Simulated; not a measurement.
## From r2SCAN to G0W0: BiPO4 (P2_1/m)

Aim: the quasiparticle gap of BiPO4 (P2_1/m), starting from r2SCAN.

Program: an electronic-structure code. Level of theory: r2SCAN, then G0W0 on it, plane waves, PAW. Results are calculated unless marked as measured.

Report form: the programs' logs are mostly left out.

In doubt: masses and optical values from hybrid runs of this build are listed as unsure (in some of the runs), which bears on the screening that GW takes from such a start.

### 1. Set-up

The structure is monoclinic, space group P2_1/m (No. 11). Conventional cell: a = 4.709 Å, b = 7.073 Å, c = 4.871 Å, α = 90.00°, β = 96.24°, γ = 90.00°. Nearest to Bi lie 6 O at 2.18 to 2.51 Å. P has 4 O at 1.53 to 1.55 Å nearest. O has 1 P at 1.55 Å and 1 Bi at 2.18 Å nearest. Nearest to O lie 1 P at 1.53 Å and 1 Bi at 2.37 Å. O has 1 P at 1.54 Å and 2 Bi at 2.36 to 2.51 Å nearest. Farther neighbours and most contacts between anions are not listed.

Geometry: measured cell, ions relaxed with r2SCAN. The runs that relaxed it are not among those shown. Spin-orbit coupling is left out unless a step names it. The default PAW set here is soft_2. Its files were made with PBE.

### 2. The r2SCAN band structure

Levels along a band path and on the mesh show where this functional puts the band edges.

This step: DFT, r2SCAN, plane waves, PAW.

Contents of input.yaml:

```yaml
crystal:
  lattice:
    - [4.709, 0.0, 0.0]
    - [0.0, 7.073, 0.0]
    - [-0.5294454425, 0.0, 4.8421409029]
  atoms:
    - { symbol: Bi, position: [0.1651386475, 0.75, 0.1373473353] }
    - { symbol: Bi, position: [0.8348613525, 0.25, 0.8626526647] }
    - { symbol: P, position: [0.3076936841, 0.25, 0.3743770465] }
    - { symbol: P, position: [0.6923063159, 0.75, 0.6256229535] }
    - { symbol: O, position: [0.2364312772, 0.25, 0.6771670798] }
    - { symbol: O, position: [0.7635687228, 0.75, 0.3228329202] }
    - { symbol: O, position: [0.3654192407, 0.75, 0.6056673869] }
    - { symbol: O, position: [0.6345807593, 0.25, 0.3943326131] }
    - { symbol: O, position: [0.175100341, 0.4203599195, 0.2096468278] }
    - { symbol: O, position: [0.824899659, 0.9203599195, 0.7903531722] }
    - { symbol: O, position: [0.824899659, 0.5796400805, 0.7903531722] }
    - { symbol: O, position: [0.175100341, 0.0796400805, 0.2096468278] }
kpoints:
  mp_grid: { grid: [6, 4, 6] }
  band_path:
    path:
      - [0.0, 0.0, 0.0]
      - [0.0, 0.5, 0.0]
      - [0.0, 0.5, 0.5]
      - [0.0, 0.0, 0.5]
      - [0.0, 0.0, 0.0]
      - [-0.5, 0.0, 0.5]
      - [-0.5, 0.5, 0.5]
      - [0.0, 0.5, 0.0]
      - [-0.5, 0.5, 0.0]
      - [-0.5, 0.0, 0.0]
      - [0.0, 0.0, 0.0]
    npoints: 10
hamiltonian:
  xc: r2scan
scf:
  occupations: { method: fermi_dirac, width: 0.02 }
  n_extra_bands: 8
output:
  eigenvalues: true
```

Started as:

```console
$ dft run input.yaml --threads 16 --pin off --max-ram 82944MiB --backend cuda --events-out ev --progress --plain --runs-dir out --devices 1 --max-vram 78GiB
```

Wall time 2.7 s (1 × NVIDIA GB200 (shared by 2 runs) with 16 threads of Arm Neoverse V2, shared host); peak memory 1.3 GiB.

Numbers from this step:

```
filled bands         : 44
gap                  : 4.504 eV
valence top at       : k = (0.000, 0.450, 0.500)
conduction bottom at : B
least direct gap     : 4.773 eV
```

Over mesh and path the gap is 4.504 eV, from k = (0.000, 0.450, 0.500) to k = (0.000, 0.000, 0.500). The least direct gap found is 4.773 eV, at k = (0.000, 0.000, 0.500). On the 6×4×6 mesh alone the same run gives 4.507 eV, so that mesh misses an edge of r2SCAN: 4.507 − 4.504 = +0.003 eV.

Electronic bands along the path, in eV, zero at the top of the highest nominally filled band:

| point | band 41 | band 42 | band 43 | band 44 | band 45 | band 46 | band 47 | band 48 |
| --- | --- | --- | --- | --- | --- | --- | --- | --- |
| Γ | -1.19 | -1.18 | -1.08 | -0.74 | 5.56 | 6.02 | 6.64 | 6.86 |
| halfway | -1.25 | -1.13 | -0.98 | -0.69 | 5.68 | 6.03 | 6.20 | 6.65 |
| Z | -1.05 | -1.05 | -0.78 | -0.78 | 5.80 | 5.80 | 6.06 | 6.06 |
| halfway | -0.82 | -0.82 | -0.51 | -0.51 | 5.58 | 5.58 | 6.20 | 6.20 |
| D | -0.64 | -0.64 | 0.00 | 0.00 | 5.02 | 5.02 | 5.84 | 5.84 |
| halfway | -0.69 | -0.57 | -0.23 | -0.14 | 4.64 | 5.29 | 5.85 | 6.32 |
| B | -0.67 | -0.53 | -0.39 | -0.27 | 4.50 | 5.29 | 5.98 | 6.24 |
| halfway | -0.98 | -0.93 | -0.87 | -0.74 | 5.36 | 5.81 | 6.26 | 6.30 |
| Γ | -1.19 | -1.18 | -1.08 | -0.74 | 5.56 | 6.02 | 6.64 | 6.86 |
| halfway | -0.93 | -0.74 | -0.61 | -0.55 | 5.04 | 5.52 | 6.25 | 6.45 |
| A | -0.83 | -0.83 | -0.48 | -0.31 | 5.45 | 5.72 | 6.01 | 6.25 |
| halfway | -0.96 | -0.65 | -0.37 | -0.36 | 5.51 | 5.74 | 5.91 | 6.20 |
| E | -0.50 | -0.50 | -0.46 | -0.46 | 5.49 | 5.49 | 5.88 | 5.88 |
| halfway | -0.79 | -0.79 | -0.37 | -0.37 | 5.32 | 5.32 | 5.98 | 5.98 |
| Z | -1.05 | -1.05 | -0.78 | -0.78 | 5.80 | 5.80 | 6.06 | 6.06 |
| halfway | -0.95 | -0.95 | -0.48 | -0.48 | 5.21 | 5.21 | 6.14 | 6.14 |
| C2 | -0.88 | -0.88 | -0.17 | -0.17 | 4.87 | 4.87 | 5.87 | 5.87 |
| halfway | -0.80 | -0.76 | -0.46 | -0.30 | 4.68 | 5.11 | 5.97 | 6.46 |
| Y2 | -0.87 | -0.57 | -0.55 | -0.51 | 4.56 | 5.19 | 6.26 | 6.63 |
| halfway | -1.30 | -0.96 | -0.79 | -0.62 | 5.05 | 5.46 | 6.50 | 6.61 |
| Γ | -1.19 | -1.18 | -1.08 | -0.74 | 5.56 | 6.02 | 6.64 | 6.86 |

### 3. G0W0 on the 4×4×4 mesh

G0W0 replaces the xc potential by a self-energy built once from the orbitals of the start. Levels are corrected in the window of bands that the input names, at points of the mesh.

This step: G0W0 on r2SCAN, plane waves, PAW.

input.yaml, as its differences from that of step 2:

```diff
@@ -19,23 +19,13 @@
 kpoints:
-  mp_grid: { grid: [6, 4, 6] }
-  band_path:
-    path:
-      - [0.0, 0.0, 0.0]
-      - [0.0, 0.5, 0.0]
-      - [0.0, 0.5, 0.5]
-      - [0.0, 0.0, 0.5]
-      - [0.0, 0.0, 0.0]
-      - [-0.5, 0.0, 0.5]
-      - [-0.5, 0.5, 0.5]
-      - [0.0, 0.5, 0.0]
-      - [-0.5, 0.5, 0.0]
-      - [-0.5, 0.0, 0.0]
-      - [0.0, 0.0, 0.0]
-    npoints: 10
+  mp_grid: { grid: [4, 4, 4] }
 hamiltonian:
   xc: r2scan
+  pseudopotentials: { kind: paw, source: dft }
 scf:
-  occupations: { method: fermi_dirac, width: 0.02 }
-  n_extra_bands: 8
-output:
-  eigenvalues: true
+  occupations: { method: fixed }
+gw:
+  n_empty_bands: 1114
+  ecut_chi: 210.0
+  qp_bands: [v4, c4]
+  qp_kpoints: band_edges
+  screening: { model: contour_deformation }
```

The job ended after 4.7 min (1 × NVIDIA GB200 (shared by 2 runs) with 16 threads; peak memory 17 GiB).

Numbers from this step:

```
bands summed                                    : 1166
RPA ε∞ on this mesh (eigenvalues)               : 3.350, 3.463, 3.758
plane waves in the screening matrix             : 1121
q-points in the mesh                            : 64
G0W0 gap over the corrected points              : 5.869 eV
k of the valence top                            : 0, -0.5, -0.5
k of the conduction bottom                      : 0, 0, -0.5
starting gap on the mesh                        : 4.513 eV
Z at the valence top                            : 0.7906
Z at the conduction bottom                      : 0.8418
least direct G0W0 gap over the corrected points : 6.166 eV
```

Over 21 of 30 irreducible mesh points the G0W0 gap is 5.869 eV, from k = (0.000, -0.500, -0.500) to k = (0.000, 0.000, -0.500). The r2SCAN gap of this run on the mesh is 4.513 eV. The two states that bound the G0W0 gap lie that far apart at the start, so the correction of the gap is 5.869 − 4.513 = +1.356 eV. The start of this run differs from the step before in mesh (6×4×6 and 4×4×4), files (soft_2 PAW and hard PAW) and plane-wave cutoff (500 eV and 1050 eV).

Labels follow the order of the start: v1 is the top filled band, c1 the lowest empty one; levels that stay degenerate share a row, the window can cut a multiplet, doubted levels are not marked in this list, bands outside the window were not corrected, and the list may be a part of the corrected levels. Levels before and after the correction, in eV, zero at the valence-band top of each column:

|  | conduction bottom | valence top |
| --- | --- | --- |
| Kohn-Sham | 4.51 | 0.00 |
| G0W0 | 5.87 | 0.00 |

|  | level | occupation | energy (eV) |
| --- | --- | --- | --- |
| Kohn-Sham | (0 0 -0.5) v3 | 2 | -0.522 |
| Kohn-Sham | (0 0 -0.5) v2 | 2 | -0.383 |
| Kohn-Sham | (0 0 -0.5) v1 | 2 | -0.265 |
| Kohn-Sham | (0 0 -0.5) c1 | 0 | 4.513 |
| Kohn-Sham | (0 0 -0.5) c2 | 0 | 5.299 |
| Kohn-Sham | (0 0 -0.5) c3 | 0 | 5.984 |
| Kohn-Sham | (0 -0.5 -0.5) v3 | 2 | -0.631 |
| Kohn-Sham | (0 -0.5 -0.5) v2-v1 | 2 | 0.000 |
| Kohn-Sham | (0 -0.5 -0.5) c1-c2 | 0 | 5.027 |
| Kohn-Sham | (0 -0.5 -0.5) c3 | 0 | 5.843 |
| G0W0 | (0 0 -0.5) v3 | 2 | -0.680 |
| G0W0 | (0 0 -0.5) v2 | 2 | -0.399 |
| G0W0 | (0 0 -0.5) v1 | 2 | -0.296 |
| G0W0 | (0 0 -0.5) c1 | 0 | 5.869 |
| G0W0 | (0 0 -0.5) c2 | 0 | 6.748 |
| G0W0 | (0 0 -0.5) c3 | 0 | 7.462 |
| G0W0 | (0 -0.5 -0.5) v3 | 2 | -0.789 |
| G0W0 | (0 -0.5 -0.5) v2-v1 | 2 | 0.000 |
| G0W0 | (0 -0.5 -0.5) c1-c2 | 0 | 6.472 |
| G0W0 | (0 -0.5 -0.5) c3 | 0 | 7.307 |

The parts of the quasiparticle energy for the two states that bound the G0W0 gap, in eV on the run's own scale (QP = start + Σx + Σc − Vxc, with Σc at the quasiparticle energy):

| edge | k | band | start | Σx | Σc | Vxc | Z | QP |
| --- | --- | --- | --- | --- | --- | --- | --- | --- |
| valence top | (0.000, -0.500, -0.500) | 51 | 6.839 | −25.027 | 2.805 | −21.398 | 0.791 | 6.016 |
| conduction bottom | (0.000, 0.000, -0.500) | 53 | 11.353 | −9.872 | −3.673 | −14.076 | 0.842 | 11.885 |

### 4. Spin-orbit coupling in r2SCAN

This run has two-component orbitals with spin-orbit coupling.

This step: DFT, r2SCAN with spin-orbit coupling, plane waves, PAW.

input.yaml, as its differences from that of step 3:

```diff
@@ -19,13 +19,24 @@
 kpoints:
-  mp_grid: { grid: [4, 4, 4] }
+  mp_grid: { grid: [6, 4, 6] }
+  band_path:
+    path:
+      - [0.0, 0.0, 0.0]
+      - [0.0, 0.5, 0.0]
+      - [0.0, 0.5, 0.5]
+      - [0.0, 0.0, 0.5]
+      - [-0.5, 0.0, 0.5]
+      - [-0.5, 0.5, 0.5]
+      - [-0.5, 0.5, 0.0]
+      - [-0.5, 0.0, 0.0]
+      - [0.0, 0.45, 0.5]
+    npoints: 1
 hamiltonian:
   xc: r2scan
-  pseudopotentials: { kind: paw, source: dft }
 scf:
   occupations: { method: fixed }
-gw:
-  n_empty_bands: 1114
-  ecut_chi: 210.0
-  qp_bands: [v4, c4]
-  qp_kpoints: band_edges
-  screening: { model: contour_deformation }
+  n_extra_bands: 16
+magnetization:
+  noncollinear: true
+  spin_orbit: true
+output:
+  eigenvalues: true
```

It took 7 s on 1 × NVIDIA GB200 (shared by 2 runs) with 16 threads; peak memory 1.4 GiB.

This step gave:

| Item | Value |
| --- | --- |
| gap | 3.859 eV |
| valence top at | k = (0.000, 0.450, 0.500) |
| conduction bottom at | B |
| least direct gap | 3.981 eV |

Over mesh and listed points the gap is 3.859 eV, from k = (0.000, 0.450, 0.500) to k = (0.000, 0.000, 0.500). The least direct gap found is 3.981 eV, at k = (0.000, 0.450, 0.500). On the 6×4×6 mesh alone the same run gives 3.867 eV, so that mesh misses an edge of r2SCAN+SOC: 3.867 − 3.859 = +0.008 eV. r2SCAN+SOC against r2SCAN: 3.859 − 4.504 = −0.645 eV, with the same mesh, set of files (read in its fully relativistic form for the spin-orbit run) and cutoff, and both edges at the same k points. The spin-orbit run sees mesh and listed points alone, so its gap is an upper bound: the coupling can move an edge off these points, and the change over the zone, its sign included where it is small, is not known.

### 5. Side by side

Each gap is the least one over the points named; times are wall times on shared hosts, not benchmarks. A G0W0 time includes the run's own self-consistent start. Runs with listed points see these and the mesh alone, so an edge that moves elsewhere is missed. Rows marked * are further runs, not shown as steps, whose inputs differ from the G0W0 step on the same start in the columns given; solver thresholds can differ too. Symmetry makes (0.000, 0.000, 0.500) and (0.000, 0.000, -0.500) one point.

| level | mesh | files, cutoff | bands summed, screening | points | gap (eV) | valence top | conduction bottom | least direct gap (eV) | time |
| --- | --- | --- | --- | --- | --- | --- | --- | --- | --- |
| r2SCAN | 6×4×6 | soft_2 PAW, 500 eV | - | mesh and path | 4.504 | (0.000, 0.450, 0.500) | (0.000, 0.000, 0.500) | 4.773 | 2.7 s |
| r2SCAN+SOC | 6×4×6 | soft_2 PAW, 500 eV | - | mesh and listed points | 3.859 | (0.000, 0.450, 0.500) | (0.000, 0.000, 0.500) | 3.981 | 7 s |
| G0W0@r2SCAN* | 4×4×4 | hard PAW, 1050 eV | 594, 130 eV | 21 of 30 irreducible mesh points | 5.709 | (0.000, -0.500, -0.500) | (0.000, 0.000, -0.500) | 6.016 | 2.7 min |
| G0W0@r2SCAN | 4×4×4 | hard PAW, 1050 eV | 1166, 210 eV | 21 of 30 irreducible mesh points | 5.869 | (0.000, -0.500, -0.500) | (0.000, 0.000, -0.500) | 6.166 | 4.7 min |
| G0W0@r2SCAN* | 6×4×6 | hard PAW, 1050 eV | 594, 130 eV | 45 of 60 irreducible mesh points | 5.701 | (0.000, -0.500, -0.500) | (0.000, 0.000, -0.500) | 6.007 | 7.5 min |

### 6. Outcome

| Quantity | Value |
| --- | --- |
| r2SCAN gap over mesh and path | 4.504 eV, from k = (0.000, 0.450, 0.500) to k = (0.000, 0.000, 0.500) |
| G0W0@r2SCAN gap over 21 of 30 irreducible mesh points | 5.869 eV, from k = (0.000, -0.500, -0.500) to k = (0.000, 0.000, -0.500) |
| r2SCAN+SOC gap over mesh and listed points | 3.859 eV |
| GW settings | 4×4×4 mesh, 1114 empty bands, screening to 210 eV, hard PAW files |
| known limits | finite bands, screening cutoff and k mesh; no spin-orbit coupling in G0W0 |

**Reading.** Over 21 of 30 irreducible mesh points the G0W0 gap is 5.869 eV, from k = (0.000, -0.500, -0.500) to k = (0.000, 0.000, -0.500). The r2SCAN gap of this run on the mesh is 4.513 eV. The two states that bound the G0W0 gap lie that far apart at the start, so the correction of the gap is 5.869 − 4.513 = +1.356 eV. The valence state moves by 6.016 − 6.839 = −0.823 eV and the conduction state by 11.885 − 11.353 = +0.532 eV, on the run's own scale; with 594 bands the edge states move by −0.551 and +0.645 eV, so the split between the edges depends on the bands and cutoff. Over mesh and path, r2SCAN puts the valence top at k = (0.000, 0.450, 0.500), where no G0W0 correction was computed. The G0W0 gap over the whole zone is therefore not known from this run; at its settings it can only be equal to or under the 5.869 eV found, and no correction is carried over from another point. For the start itself the gap is 4.504 eV over mesh and path and 4.513 eV on the mesh of the G0W0 run, in runs that differ in mesh (6×4×6 and 4×4×4), files (soft_2 PAW and hard PAW) and plane-wave cutoff (500 eV and 1050 eV). From 594 bands and 130 eV to 1166 bands and 210 eV the gap moves by 5.869 − 5.709 = +0.160 eV; bands and screening cutoff rise together, so their parts are not told apart. Two runs can't test a law of convergence, so the limit is not known. With the 6×4×6 mesh in place of the 4×4×4 mesh and all else as in the G0W0@r2SCAN row with 594 bands, the gap differs by 5.701 − 5.709 = −0.008 eV, and that of the start by 4.513 − 4.513 = +0.000 eV. G0W0 on other starts in this series, not shown as steps and not all at these settings: 6.223 eV on HSE06 (4×4×4, hard PAW, 1166 bands, 210 eV). r2SCAN+SOC against r2SCAN: 3.859 − 4.504 = −0.645 eV, with the same mesh, set of files (read in its fully relativistic form for the spin-orbit run) and cutoff, and both edges at the same k points. The spin-orbit run sees mesh and listed points alone, so its gap is an upper bound: the coupling can move an edge off these points, and the change over the zone, its sign included where it is small, is not known. What spin-orbit coupling does to the G0W0 levels was not computed, so no sum with the G0W0 gap is formed. The G0W0 runs are scalar-relativistic. G0W0 is shown with one set of atomic data (hard PAW), so the error from the files is not known here.

[Paths, hosts, dates, memory and timing lines, banners, echoed tables and standing remarks are left out of the program output.]

[Logs are printed without paths, hosts, clocks, repeated set-up lines and the standing remarks that a program may print on its own settings, such as how far it seeks lower states.]

[Runs of the session that timed out or met a known fault of the program may be left out.]

[Cells called generated may have been cut or substituted from an entry of the Crystallography Open Database or the Materials Project.]

[Hosts, paths, dates, database ids (printed as entryN), source tags and the programs' standing remarks are cut or masked in the printed files.]

[Where an RPA ε∞ is given, it is that of the G0W0 mesh and is not shown converged in it. Names of k-points follow the symmetry that the program found, which can be lower than the space group named. Band edges on a path are those of the sampled points; other points can move an edge, and change direct to indirect where valleys lie close.]

[Hybrid gaps are those of their k-mesh and are not shown converged in it.]
